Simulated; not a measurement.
# N_F (0) in a 40-atom cell of Rb2LiAlF6 (Fm-3m)

Wanted: the geometry of N_F at charge 0 in Rb2LiAlF6 (Fm-3m), and the states that it brings. We take a cell of 40 host atoms with 1 F taken out and 1 N put in.

Calculated with an electronic-structure code; plane-wave PAW DFT, PBEsol; relaxation and single points of a defect supercell.

**1. The structure**

The cell holds 40 atoms: 8 Rb, 4 Li, 4 Al, 23 F and 1 N. Cell: a = 8.068 Å, b = 8.068 Å, c = 8.068 Å, α = 90.0°, β = 90.0°, γ = 90.0°. It derives from Rb2LiAlF6 (space group Fm-3m). Nearest the centre at fractional (0.772, 0.500, 0.500): N28 at 0.00 Å, Al14 at 1.84 Å, Li12 at 2.20 Å, F33 at 2.60 Å, F38 at 2.60 Å, F22 at 2.60 Å, F30 at 2.60 Å, Rb7 at 2.86 Å.

The host's dielectric constants go in as inputs: 2.22 for the electrons alone, 10.83 with the ions, computed on the host (DFPT, PBEsol).

The cell's shortest repeat is 8.1 Å.

**2. Relaxation, PBEsol**

Each atom starts 0.05 Å or so off its site in a random direction: a symmetric start keeps its symmetry, and would miss off-centre moves and Jahn–Teller distortions. Forces are taken at one point at (¼, ¼, ¼).

A first try with fixed occupations did not converge (246 cycles in all, 60 s). This run has a Fermi–Dirac width of 0.01 eV.

The input, q0.relax_smeared/input.yaml:

```yaml
crystal:
  lattice:
    - [8.06774247, 0.0, 0.0]
    - [0.0, 8.06774247, 0.0]
    - [0.0, 0.0, 8.06774247]
  atoms:
    - { symbol: Rb, position: [0.25, 0.25, 0.75] }
    - { symbol: Rb, position: [0.25, 0.75, 0.25] }
    - { symbol: Rb, position: [0.75, 0.25, 0.25] }
    - { symbol: Rb, position: [0.75, 0.75, 0.75] }
    - { symbol: Rb, position: [0.25, 0.25, 0.25] }
    - { symbol: Rb, position: [0.25, 0.75, 0.75] }
    - { symbol: Rb, position: [0.75, 0.25, 0.75] }
    - { symbol: Rb, position: [0.75, 0.75, 0.25] }
    - { symbol: Li, position: [0.0, 0.0, 0.5] }
    - { symbol: Li, position: [0.0, 0.5, 0.0] }
    - { symbol: Li, position: [0.5, 0.0, 0.0] }
    - { symbol: Li, position: [0.5, 0.5, 0.5] }
    - { symbol: Al, position: [0.0, 0.0, 0.0] }
    - { symbol: Al, position: [0.0, 0.5, 0.5] }
    - { symbol: Al, position: [0.5, 0.0, 0.5] }
    - { symbol: Al, position: [0.5, 0.5, 0.0] }
    - { symbol: F, position: [0.22791825, 0.0, 0.0] }
    - { symbol: F, position: [0.22791825, 0.5, 0.5] }
    - { symbol: F, position: [0.72791825, 0.0, 0.5] }
    - { symbol: F, position: [0.72791825, 0.5, 0.0] }
    - { symbol: F, position: [0.0, 0.0, 0.22791825] }
    - { symbol: F, position: [0.0, 0.5, 0.72791825] }
    - { symbol: F, position: [0.5, 0.0, 0.72791825] }
    - { symbol: F, position: [0.5, 0.5, 0.22791825] }
    - { symbol: F, position: [0.27208175, 0.0, 0.5] }
    - { symbol: F, position: [0.27208175, 0.5, 0.0] }
    - { symbol: F, position: [0.77208175, 0.0, 0.0] }
    - { symbol: "N", position: [0.77208175, 0.5, 0.5] }
    - { symbol: F, position: [0.0, 0.22791825, 0.0] }
    - { symbol: F, position: [0.0, 0.72791825, 0.5] }
    - { symbol: F, position: [0.5, 0.22791825, 0.5] }
    - { symbol: F, position: [0.5, 0.72791825, 0.0] }
    - { symbol: F, position: [0.0, 0.27208175, 0.5] }
    - { symbol: F, position: [0.0, 0.77208175, 0.0] }
    - { symbol: F, position: [0.5, 0.27208175, 0.0] }
    - { symbol: F, position: [0.5, 0.77208175, 0.5] }
    - { symbol: F, position: [0.0, 0.0, 0.77208175] }
    - { symbol: F, position: [0.0, 0.5, 0.27208175] }
    - { symbol: F, position: [0.5, 0.0, 0.27208175] }
    - { symbol: F, position: [0.5, 0.5, 0.77208175] }
  host:
    repeats: [1, 1, 1]
    atoms:
      - { symbol: Rb, position: [0.25, 0.25, 0.75] }
      - { symbol: Rb, position: [0.25, 0.75, 0.25] }
      # ... 38 more atoms of the perfect host
basis:
  ecutwfc: 420
  xc_grid: 2
hamiltonian:
  xc: pbesol
  pseudopotentials: { kind: paw, paw: { folder: soft_1 }, xc_functional: pbe }
kpoints:
  mp_grid: { grid: [1, 1, 1], shift: [0.25, 0.25, 0.25] }
scf:
  occupations: { method: fermi_dirac, width: 0.01 }
  max_iter: 80
output:
  forces: true
  charged_corrections:
    epsilon: 2.22
    static_epsilon: 10.83
    defect_position: [0.772082, 0.5, 0.5]
relax:
  f_tol: 0.01
  max_steps: 80
  random_displacement: { amplitude: 0.05, seed: 7217 }
checkpoint:
  write: "../q0.relax_smeared.run"
  compress: false
  write_wavefunctions: true
  write_every: 100000
```

Run with:

```
dft run input.yaml --threads 4 --pin off --max-ram 15073MiB --backend cpu --events-out ev --progress --plain --runs-dir out
```

Numbers of over 12 decimals in the logs are rounded to 6 here.

Output:

```text
[... repeated set-up lines and file paths are left out, and long positions are rounded to six places ...]
Engine: dft, aarch64-unknown-linux-gnu
Pseudopotentials: kind: paw
Pseudopotential: Rb, paw, valence charge 9, recommended cutoff 420 eV (normal), soft_1/Rb.paw
Pseudopotential: Li, paw, valence charge 3, recommended cutoff 420 eV (normal), soft_1/Li.paw
Pseudopotential: Al, paw, valence charge 3, recommended cutoff 420 eV (normal), soft_1/Al.paw
Pseudopotential: F, paw, valence charge 7, recommended cutoff 420 eV (normal), soft_1/F.paw
Pseudopotential: N, paw, valence charge 5, recommended cutoff 420 eV (normal), soft_1/N.paw
Functional definition: PBEsol
  exchange = pbesol_x
  correlation = pbesol_c
Crystal: 40 atoms, lattice volume = 525.117 Å³
Basis set: ecut = 420 eV, 10251 PW (Γ), exchange–correlation on 108×108×108 points (8 copies of the dense FFT grid, shifted against one another)
Bands: 171, of which v1, the nominal top of the filled ones, is band 131 counted from 1 (130 counted from 0)
Symmetry: 1 space group operations
k-points: 1
Non-local potential: Rb, projectors of the file, l = 0: 3, l = 1: 2, l = 2: 2
Non-local potential: Li, projectors of the file, l = 0: 3, l = 1: 2, l = 2: 1
Non-local potential: Al, projectors of the file, l = 0: 2, l = 1: 2, l = 2: 1
Non-local potential: F, projectors of the file, l = 0: 2, l = 1: 2, l = 2: 1
Non-local potential: N, projectors of the file, l = 0: 2, l = 1: 2, l = 2: 1
PAW form: soft (Blöchl's): semilocal exchange-correlation on the pseudo side does not see the compensation charge
PAW frozen core: Rb, regenerated for the run's functional, and the local potential with it (the file was generated under x = pbe(κ = 0.804, μ = 0.219515), c = pbe(β = 0.066725))
PAW frozen core: Al, regenerated for the run's functional, and the local potential with it (the file was generated under x = pbe(κ = 0.804, μ = 0.219515), c = pbe(β = 0.066725))
PAW frozen core: F, regenerated for the run's functional, and the local potential with it (the file was generated under x = pbe(κ = 0.804, μ = 0.219515), c = pbe(β = 0.066725))
PAW frozen core: N, regenerated for the run's functional, and the local potential with it (the file was generated under x = pbe(κ = 0.804, μ = 0.219515), c = pbe(β = 0.066725))
PAW one-centre angular grid: Rb, 110 points (default); XC on 64 Gauss nodes
PAW one-centre angular grid: Li, 110 points (default); XC on 64 Gauss nodes
PAW one-centre angular grid: Al, 110 points (default); XC on 64 Gauss nodes
PAW one-centre angular grid: F, 110 points (default); XC on 64 Gauss nodes
PAW one-centre angular grid: N, 110 points (default); XC on 64 Gauss nodes
Initial density: superposition of atomic densities (chi_scale 0.1, normalization cell, long waves kept (reshape's long-wave potential 0.16 eV rms))
Initial wavefunctions: pseudopotential atomic-orbital guess
Functional: x = pbesol(κ = 0.804, μ = 0.123457), c = pbesol(β = 0.046)
SCF iter   1: F=—  HF=-47519.272725 eV  |F-HF|=—  |Δ(HF+E_count)|=         —  Δρ=1.31e-1  dr2=1.27e2  ethr=3.10e-3  ⟨swp⟩=6.0  Hψ=739  notcnv=0  defer=21
preconditioner: auto → Resta (q_TF=auto, 2.430 Å⁻¹)  ε∞=3.6  [insulator: Δε(μ)=0.052 eV  Ē_g=15.550 eV  σ=0.010 eV  W_gap=0.86  n_scr=122 (ndim 8)  ℏωp=25.0 eV  f_vac=0.000  D(μ)=25.93/eV (n_scr^D=250)  ε∞_Penn≈3.6]
SCF iter   2: F=—  HF=-47493.675300 eV  |F-HF|=—  |Δ(HF+E_count)|=    2.56e1  Δρ=4.78e-2  dr2=1.38e1  ethr=3.10e-3  ⟨swp⟩=4.0  Hψ=346  notcnv=0  defer=32
SCF iter   3: F=—  HF=-47490.341259 eV  |F-HF|=—  |Δ(HF+E_count)|=    3.33e0  Δρ=4.35e-2  dr2=6.25e0  ethr=3.10e-3  ⟨swp⟩=3.0  Hψ=307  notcnv=0  defer=32
SCF iter   4: F=—  HF=-47489.199389 eV  |F-HF|=—  |Δ(HF+E_count)|=    1.14e0  Δρ=3.84e-2  dr2=3.38e0  ethr=2.39e-3  ⟨swp⟩=3.0  Hψ=307  notcnv=0  defer=32
SCF iter   5: F=—  HF=-47488.726282 eV  |F-HF|=—  |Δ(HF+E_count)|=   4.73e-1  Δρ=3.14e-2  dr2=2.07e0  ethr=1.29e-3  ⟨swp⟩=2.0  Hψ=147  notcnv=0  defer=32
SCF iter   6: F=—  HF=-47488.622021 eV  |F-HF|=—  |Δ(HF+E_count)|=   1.04e-1  Δρ=3.35e-2  dr2=2.03e0  ethr=7.89e-4  ⟨swp⟩=3.0  Hψ=300  notcnv=0  defer=35
SCF iter   7: F=—  HF=-47488.579267 eV  |F-HF|=—  |Δ(HF+E_count)|=   4.28e-2  Δρ=3.23e-2  dr2=1.92e0  ethr=7.76e-4  ⟨swp⟩=1.0  Hψ=136  notcnv=0  defer=35
SCF iter   8: F=—  HF=-47488.490274 eV  |F-HF|=—  |Δ(HF+E_count)|=   8.90e-2  Δρ=2.29e-2  dr2=9.71e-1  ethr=7.32e-4  ⟨swp⟩=1.0  Hψ=136  notcnv=0  defer=35
SCF iter   9: F=—  HF=-47488.468632 eV  |F-HF|=—  |Δ(HF+E_count)|=   2.16e-2  Δρ=6.26e-3  dr2=7.53e-2  ethr=3.70e-4  ⟨swp⟩=1.0  Hψ=136  notcnv=0  defer=35
SCF iter  10: F=—  HF=-47488.468916 eV  |F-HF|=—  |Δ(HF+E_count)|=   2.83e-4  Δρ=7.77e-3  dr2=1.14e-1  ethr=2.87e-5  ⟨swp⟩=2.0  Hψ=137  notcnv=0  defer=35
SCF iter  11: F=—  HF=-47488.467947 eV  |F-HF|=—  |Δ(HF+E_count)|=   9.69e-4  Δρ=5.40e-3  dr2=5.51e-2  ethr=2.87e-5  ⟨swp⟩=1.0  Hψ=197  notcnv=0  defer=35
SCF iter  12: F=—  HF=-47488.467170 eV  |F-HF|=—  |Δ(HF+E_count)|=   7.78e-4  Δρ=1.92e-3  dr2=6.91e-3  ethr=2.10e-5  ⟨swp⟩=1.0  Hψ=136  notcnv=0  defer=35
SCF iter  13: F=—  HF=-47488.467080 eV  |F-HF|=—  |Δ(HF+E_count)|=   8.94e-5  Δρ=1.22e-3  dr2=2.70e-3  ethr=2.64e-6  ⟨swp⟩=1.0  Hψ=136  notcnv=0  defer=35
SCF iter  14: F=—  HF=-47488.467042 eV  |F-HF|=—  |Δ(HF+E_count)|=   3.83e-5  Δρ=2.30e-4  dr2=9.65e-5  ethr=1.03e-6  ⟨swp⟩=1.0  Hψ=136  notcnv=0  defer=35
SCF iter  15: F=—  HF=-47488.466081 eV  |F-HF|=—  |Δ(HF+E_count)|=   9.61e-4  Δρ=1.42e-4  dr2=3.93e-5  ethr=3.68e-8  ⟨swp⟩=2.0  Hψ=272  notcnv=0  defer=35
SCF iter  16: F=—  HF=-47488.466080 eV  |F-HF|=—  |Δ(HF+E_count)|=   3.45e-7  Δρ=6.36e-5  dr2=7.85e-6  ethr=1.50e-8  ⟨swp⟩=1.0  Hψ=136  notcnv=0  defer=35
SCF iter  17: F=-47488.466080 eV  HF=-47488.466080 eV  |F-HF|=7.28e-8  |Δ(HF+E_count)|=   1.11e-7  Δρ=8.18e-6  dr2=1.41e-7  ethr=9.54e-10  ⟨swp⟩=2.0  Hψ=437  notcnv=0
SCF 1 converged in 17 iterations: F = -47488.466080 eV  dr2 = 1.41e-7
  greatest PAW one-centre occupation: 1.000 electrons in one spin orbital (limit 2), on the Li atom at site 11 (counted from 0), in its partial waves of l = 0
relax step   1: F+E_penalty+E_count = -47488.46608031 eV  Δ(F+E_penalty+E_count) = +0.000e0 eV  max|allowed force component| = 1.571e0 eV/Å  Δτ_max = 0.0000 Å  (17 SCF iters, dr2 threshold 2.50e-6 eV, accepted)
[... the SCF cycles and remarks between the steps are left out from here to the last step ...]
relax step   2: F+E_penalty+E_count = -47488.57515109 eV  Δ(F+E_penalty+E_count) = -1.091e-1 eV  max|allowed force component| = 1.001e0 eV/Å  Δτ_max = 0.1893 Å  (16 SCF iters, dr2 threshold 1.00e-4 eV, accepted)
[...]
SCF iter   6: F=—  HF=-47488.855040 eV  |F-HF|=—  |Δ(HF+E_count)|=   2.65e-5  Δρ=2.98e-4  dr2=1.72e-4  ethr=9.91e-9  ⟨swp⟩=2.0  Hψ=233  notcnv=0  defer=35
SCF iter   7: F=—  HF=-47488.855036 eV  |F-HF|=—  |Δ(HF+E_count)|=   3.40e-6  Δρ=4.02e-5  dr2=6.10e-6  ethr=9.91e-9  ⟨swp⟩=1.0  Hψ=136  notcnv=0  defer=35
SCF iter   8: F=—  HF=-47488.855036 eV  |F-HF|=—  |Δ(HF+E_count)|=   5.26e-7  Δρ=7.51e-6  dr2=1.25e-6  ethr=2.33e-9  ⟨swp⟩=1.0  Hψ=136  notcnv=0  defer=35
SCF iter   9: F=—  HF=-47488.855036 eV  |F-HF|=—  |Δ(HF+E_count)|=   2.70e-7  Δρ=3.92e-6  dr2=3.18e-7  ethr=4.79e-10  ⟨swp⟩=2.0  Hψ=220  notcnv=0  defer=35
SCF iter  10: F=—  HF=-47488.855036 eV  |F-HF|=—  |Δ(HF+E_count)|=   5.14e-8  Δρ=2.60e-6  dr2=1.08e-7  ethr=1.21e-10  ⟨swp⟩=2.0  Hψ=196  notcnv=0  defer=35
SCF iter  11: F=—  HF=-47488.855036 eV  |F-HF|=—  |Δ(HF+E_count)|=   1.95e-8  Δρ=1.13e-5  dr2=2.65e-7  ethr=3.82e-11  ⟨swp⟩=4.0  Hψ=425  notcnv=0  recentre
SCF iter  12: F=—  HF=-47488.855036 eV  |F-HF|=—  |Δ(HF+E_count)|=   8.81e-8  Δρ=6.17e-5  dr2=6.91e-6  ethr=4.11e-11  ⟨swp⟩=2.0  Hψ=233  notcnv=0  defer=35
SCF iter  13: F=-47488.855036 eV  HF=-47488.855036 eV  |F-HF|=4.45e-9  |Δ(HF+E_count)|=   1.01e-7  Δρ=1.11e-6  dr2=9.87e-9  ethr=3.82e-11  ⟨swp⟩=1.0  Hψ=408  notcnv=0
SCF 8 converged in 13 iterations: F = -47488.855036 eV  dr2 = 9.87e-9
relax step   8: F+E_penalty+E_count = -47488.85503557 eV  Δ(F+E_penalty+E_count) = -6.270e-5 eV  max|allowed force component| = 7.496e-3 eV/Å  Δτ_max = 0.0029 Å  (13 SCF iters, accepted)
NSCF: frozen V_eff on 1 k-points
the band table was solved once a step of the walk had ended and its energy, with any forces and stress, was formed, with the checks that follow a solve (784 applications of the Hamiltonian). They found nothing against the state; [...]
SCF converged after 13 iterations
Free energy (F): -47488.855036 eV
Harris-Foulkes:  -47488.855036 eV  (|F-HF|=4.45e-9)
Internal energy: -47488.827319 eV  (E = F + TS)
E sigma→0 (E₀):  -47488.841177 eV
Entropy (-TS):   -0.027717 eV (-0.693 meV/atom)
Fermi energy:    4.631378 eV
--- Per-component energies (eV) ---
  E_band       = -1445.819119
  E_kinetic    = 6314.038039
  E_local      = -17642.146454  (includes V_loc(G=0)·N_el)
  E_nonlocal   = 3520.241181
  E_hartree    = 6005.360677
  E_xc         = -2992.061536
  E_vxc        = -3547.098149  (∫ρ·V_xc dr)
  E_paw        = -27184.830618  (= ΣΔE_a)
  E_vpaw       = -2101.593386  (= ΣTr[D̂ρ^β])
  E_aug_tail   = 0.017809  (compensation charges beyond the density's cutoff)
  E_ewald      = -15511.516622
  E_core_change = 2.070206  (= ΣΔE_core)
  E_smearing   = -0.027717  (= −TS)
  E_closure    = -0.000000  (closes the sum)
  Σ components = -47488.855036   (vs F -47488.855036, Δ=0.00e0)
--- Forces (eV/Å), atoms counted from 1 ---
  atom   1  Rb    -0.00078456    -0.00180507     0.00241323
  atom   2  Rb    -0.00182072     0.00154336    -0.00035072
  atom   3  Rb     0.00088789    -0.00111026    -0.00086102
  atom   4  Rb     0.00089481    -0.00067284    -0.00084698
  atom   5  Rb    -0.00150472    -0.00237882    -0.00198564
  atom   6  Rb    -0.00119758     0.00092419     0.00070134
  atom   7  Rb     0.00041684    -0.00009515     0.00087372
  atom   8  Rb     0.00160760     0.00029625     0.00124134
  atom   9  Li    -0.00147359    -0.00283489    -0.00044220
  atom  10  Li    -0.00096264    -0.00316732    -0.00089931
  atom  11  Li    -0.00168664     0.00164250     0.00205538
  atom  12  Li     0.00749659    -0.00182753     0.00044452
  atom  13  Al    -0.00055296    -0.00077814     0.00128410
  atom  14  Al     0.00197580    -0.00088858     0.00468798
  atom  15  Al     0.00096913    -0.00304642    -0.00175881
  atom  16  Al     0.00212214    -0.00502163    -0.00103800
  atom  17  F      0.00056312     0.00032475    -0.00030522
  atom  18  F     -0.00208056     0.00071371    -0.00143036
  atom  19  F     -0.00129470    -0.00017581     0.00041425
  atom  20  F     -0.00094107     0.00104128    -0.00045342
  atom  21  F      0.00051048    -0.00031446     0.00099591
  atom  22  F     -0.00043056     0.00103711    -0.00082701
  atom  23  F      0.00003439     0.00007171    -0.00162686
  atom  24  F     -0.00028493     0.00135773    -0.00007563
  atom  25  F      0.00177216     0.00039422     0.00013388
  atom  26  F      0.00081239     0.00076127     0.00015421
  atom  27  F      0.00041647    -0.00055597    -0.00044776
  atom  28  N     -0.00409930     0.00097253    -0.00045889
  atom  29  F      0.00061910     0.00348918    -0.00052429
  atom  30  F     -0.00012509     0.00117205    -0.00019200
  atom  31  F     -0.00010349     0.00186758     0.00024370
  atom  32  F      0.00014531    -0.00103003     0.00005174
  atom  33  F     -0.00050937     0.00336300    -0.00017226
  atom  34  F      0.00002407    -0.00115796    -0.00033399
  atom  35  F     -0.00084418     0.00406521    -0.00001899
  atom  36  F      0.00030864    -0.00080101     0.00028108
  atom  37  F      0.00034358    -0.00006515    -0.00231002
  atom  38  F     -0.00087294     0.00105562     0.00006711
  atom  39  F     -0.00030916     0.00010463     0.00121240
  atom  40  F     -0.00000103     0.00156539     0.00005685
  max |Σ_I F_I| component: 4.66e-5 eV/Å
--- Band table (eV) ---
  k-point 0: bands = ["-38.9773", "-38.9458", "-38.9456", "-38.4154", [... 163 left out ...] "15.4678", "15.7457", "15.7722", "15.7879"]
--- Relaxed structure (8 steps of the walk, 8 accepted, 0 SCFs on fresh bases) ---
  F+E_penalty+E_count = -47488.85503557 eV   max|allowed force component| = 7.496e-3 eV/Å
  atoms:
    - { symbol: Rb, position: [0.251343, 0.250403, 0.751263] }
    - { symbol: Rb, position: [0.251839, 0.750681, 0.250923] }
    - { symbol: Rb, position: [0.750155, 0.247747, 0.247947] }
    - { symbol: Rb, position: [0.749137, 0.751803, 0.751947] }
    - { symbol: Rb, position: [0.250714, 0.249448, 0.249588] }
    - { symbol: Rb, position: [0.252081, 0.749705, 0.749909] }
    - { symbol: Rb, position: [0.749622, 0.248326, 0.752763] }
    - { symbol: Rb, position: [0.749144, 0.752220, 0.248909] }
    - { symbol: Li, position: [0.006771, 0.000426, 0.502446] }
    - { symbol: Li, position: [0.006549, 0.503956, 0.000596] }
    - { symbol: Li, position: [0.492942, -0.000762, -0.000632] }
    - { symbol: Li, position: [0.500460, 0.496775, 0.498193] }
    - { symbol: Al, position: [0.002027, -0.000765, -1.666596170864336e-5] }
    - { symbol: Al, position: [0.005262, 0.500180, 0.500498] }
    - { symbol: Al, position: [0.499199, 0.000800, 0.500589] }
    - { symbol: Al, position: [0.499237, 0.500173, 0.000842] }
    - { symbol: F, position: [0.230358, -0.000919, -0.000108] }
    - { symbol: F, position: [0.231000, 0.499661, 0.500205] }
    - { symbol: F, position: [0.726861, 0.000909, 0.500746] }
    - { symbol: F, position: [0.726914, 0.500416, 0.000963] }
    - { symbol: F, position: [0.001941, -0.000845, 0.227501] }
    - { symbol: F, position: [0.003589, 0.500225, 0.730323] }
    - { symbol: F, position: [0.499059, 0.000703, 0.729295] }
    - { symbol: F, position: [0.497899, 0.499926, 0.227093] }
    - { symbol: F, position: [0.270385, 0.000726, 0.500789] }
    - { symbol: F, position: [0.270459, 0.500467, 0.000824] }
    - { symbol: F, position: [0.774269, -0.000933, -0.000114] }
    - { symbol: N, position: [0.763715, 0.499415, 0.499955] }
    - { symbol: F, position: [0.001917, 0.226548, -2.2852663701296996e-5] }
    - { symbol: F, position: [0.003636, 0.729913, 0.500509] }
    - { symbol: F, position: [0.497803, 0.227054, 0.500479] }
    - { symbol: F, position: [0.499109, 0.728835, 0.000762] }
    - { symbol: F, position: [0.003307, 0.270146, 0.500633] }
    - { symbol: F, position: [0.002014, 0.771290, 1.9147690906724425e-5] }
    - { symbol: F, position: [0.499128, 0.271580, 0.000774] }
    - { symbol: F, position: [0.498193, 0.774774, 0.500476] }
    - { symbol: F, position: [0.002014, -0.000807, 0.772199] }
    - { symbol: F, position: [0.003342, 0.500344, 0.270570] }
    - { symbol: F, position: [0.499072, 0.000704, 0.272065] }
    - { symbol: F, position: [0.498210, 0.499911, 0.774770] }
```

Run time: 46 s. Hardware: 4 threads of Arm Neoverse V1, shared host; peak memory 0.83 GiB.

Step by step:

| step | energy less that of the first step (eV) | largest force component (eV/Å) |
| --- | --- | --- |
| 1 | 0.0000 | 1.5712 |
| 2 | -0.1091 | 1.0005 |
| 3 | -0.3768 | 0.1881 |
| 4 | -0.3857 | 0.0663 |
| 5 | -0.3873 | 0.0203 |
| 6 | -0.3886 | 0.0101 |
| 7 | -0.3889 | 0.0141 |
| 8 | -0.3890 | 0.0075 |

The atoms that moved most (Å, from the sites as typed, ahead of the random displacement, the mean shift of all atoms taken out):

| atom | dx | dy | dz | length |
| --- | --- | --- | --- | --- |
| N28 | -0.072 | -0.005 | -0.004 | 0.072 |
| Li11 | -0.061 | -0.006 | -0.008 | 0.062 |
| Li10 | 0.049 | 0.032 | 0.001 | 0.058 |
| Li9 | 0.050 | 0.003 | 0.016 | 0.053 |
| Al14 | 0.038 | 0.001 | 0.001 | 0.038 |
| Li12 | 0.000 | -0.026 | -0.018 | 0.032 |
| F30 | 0.025 | 0.016 | 0.001 | 0.030 |
| F22 | 0.025 | 0.002 | 0.016 | 0.030 |

The relaxed structure:

```xyz
40
Lattice="8.0677 0.0000 0.0000 0.0000 8.0677 0.0000 0.0000 0.0000 8.0677" Properties=species:S:1:pos:R:3 pbc="T T T"
Rb    2.0278    2.0202    6.0610
Rb    2.0318    6.0563    2.0244
Rb    6.0521    1.9988    2.0004
Rb    6.0438    6.0654    6.0665
Rb    2.0227    2.0125    2.0136
Rb    2.0337    6.0484    6.0501
Rb    6.0478    2.0034    6.0731
Rb    6.0439    6.0687    2.0081
Li    0.0546    0.0034    4.0536
Li    0.0528    4.0658    0.0048
Li    3.9769   -0.0061   -0.0051
Li    4.0376    4.0079    4.0193
Al    0.0163   -0.0062   -0.0001
Al    0.0425    4.0353    4.0379
Al    4.0274    0.0065    4.0386
Al    4.0277    4.0353    0.0068
F     1.8585   -0.0074   -0.0009
F     1.8636    4.0311    4.0355
F     5.8641    0.0073    4.0399
F     5.8646    4.0372    0.0078
F     0.0157   -0.0068    1.8354
F     0.0290    4.0357    5.8921
F     4.0263    0.0057    5.8838
F     4.0169    4.0333    1.8321
F     2.1814    0.0059    4.0402
F     2.1820    4.0376    0.0066
F     6.2466   -0.0075   -0.0009
N     6.1615    4.0292    4.0335
F     0.0155    1.8277   -0.0002
F     0.0293    5.8888    4.0380
F     4.0161    1.8318    4.0377
F     4.0267    5.8801    0.0061
F     0.0267    2.1795    4.0390
F     0.0162    6.2226    0.0002
F     4.0268    2.1910    0.0062
F     4.0193    6.2507    4.0377
F     0.0162   -0.0065    6.2299
F     0.0270    4.0366    2.1829
F     4.0264    0.0057    2.1949
F     4.0194    4.0332    6.2506
```

The largest force component ends at 0.0075 eV/Å, within the tolerance of 0.01 eV/Å. The energy fell by 0.39 eV, counted from the randomly displaced start.

Neighbours of N28 at the end:

| atom | distance (Å) |
| --- | --- |
| Al14 | 1.949 |
| Li12 | 2.124 |
| F33 | 2.675 |
| F38 | 2.676 |
| F22 | 2.683 |
| F30 | 2.684 |
| Rb3 | 2.875 |
| Rb8 | 2.877 |
| Rb7 | 2.877 |
| Rb4 | 2.880 |

(Part 1 of 2 ends here.)

[Logs are printed without paths, hosts, clocks, repeated set-up lines and the standing remarks that a program may print on its own settings, such as how far it seeks lower states.]

[Hosts, paths, dates, database ids (printed as entryN), source tags and the programs' standing remarks are cut or masked in the printed files.]

[A defect's name tells the site on which it was built; relaxed atoms can leave that site.]

[For some hosts the program warned that the k-mesh of the response run may be too coarse for force constants and the static dielectric constant; such warnings are not shown here.]
